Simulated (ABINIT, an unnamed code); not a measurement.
SiC (P6_3mc), treated twice.

```xyz
12
Lattice="3.0766 0.0000 0.0000 -1.5383 2.6644 0.0000 0.0000 0.0000 15.0981" Properties=species:S:1:pos:R:3 pbc="T T T"
Si    0.0000    1.7763   12.5765
Si    1.5383    0.8881    5.0275
Si    1.5383    0.8881   10.0629
Si    0.0000    1.7763    2.5138
Si    0.0000    0.0000    7.5450
Si    0.0000    0.0000   15.0940
C     0.0000    0.0000   13.2013
C     0.0000    0.0000    5.6522
C     0.0000    1.7763   10.6894
C     1.5383    0.8881    3.1404
C     1.5383    0.8881    8.1759
C     0.0000    1.7763    0.6269
```

The cell and positions are those that the Materials Project relaxed with its own functionals (PBE, PBE+U or r2SCAN), kept fixed.

The first (ABINIT, G0W0 on PBE, norm-conserving files, 3×3×1 mesh, 213 bands, screening to 141.5 eV, Godby-Needs plasmon pole) moved the gap on the mesh from 2.83 eV to 3.47 eV.

Question: What gap does the second give (ABINIT, G0W0 on PBE, norm-conserving files, 3×3×1 mesh, 213 bands, screening to 141.5 eV, von der Linden-Horsch plasmon pole)?

3.43 eV, that is −0.04 eV from the first. These two treatments agree here; that need not hold for other pole counts or grids.

In the G0W0 run levels were corrected at 2 k points alone, so a gap called «on the mesh» is the least over those, and an edge elsewhere would be missed.

A denser mesh or path gives a starting gap of 2.02 eV: the GW mesh misses a band edge, so its gaps are not the fundamental one.

Measured cost of this study's runs, whether or not they are used above (ABINIT, PBE, SiC, 12 atoms, cutoff 37 Ha), on shared hosts:

| run | k-mesh | bands | screening cutoff | frequencies | hardware | runs | wall time |
| --- | --- | --- | --- | --- | --- | --- | --- |
| SCF | 6×6×2 | – | – | – | 8 MPI ranks of Arm Neoverse V1 | 1 | 31 s |
| states at fixed density | 3×3×1 | 537 | – | – | 3 MPI ranks × 2 threads of Arm Neoverse V1 | 1 | 5 min |
| screening | 3×3×1 | 213 | 5.2 Ha | plasmon pole | 8 MPI ranks of Arm Neoverse V1 | 1 | 34 s |
| G0W0 self-energy | 3×3×1 | 213 | 5.2 Ha | plasmon pole | 8 MPI ranks of Arm Neoverse V1 | 2 | 9.3 to 14 s each |

Each time is that of one step. Some steps read the files of earlier runs, which need not all be listed here.

[Paths, hosts, dates, memory and timing lines, banners, echoed tables and standing remarks are left out of the program output.]

[Logs are printed without paths, hosts, clocks, repeated set-up lines and the standing remarks that a program may print on its own settings, such as how far it seeks lower states.]

[Runs of the session that timed out or met a known fault of the program may be left out.]

[Hosts, paths, dates, database ids (printed as entryN), source tags and the programs' standing remarks are cut or masked in the printed files.]

[G0W0 gaps are taken among the corrected bands and points alone; a level outside them can change the order at an edge.]

[Where the unnamed code stands beside ABINIT at settings called matched, ABINIT's density can come from a denser mesh and the files from another edition; pairs whose starting gaps differed by over 0.03 eV were left out, so agreement reads better than it is.]
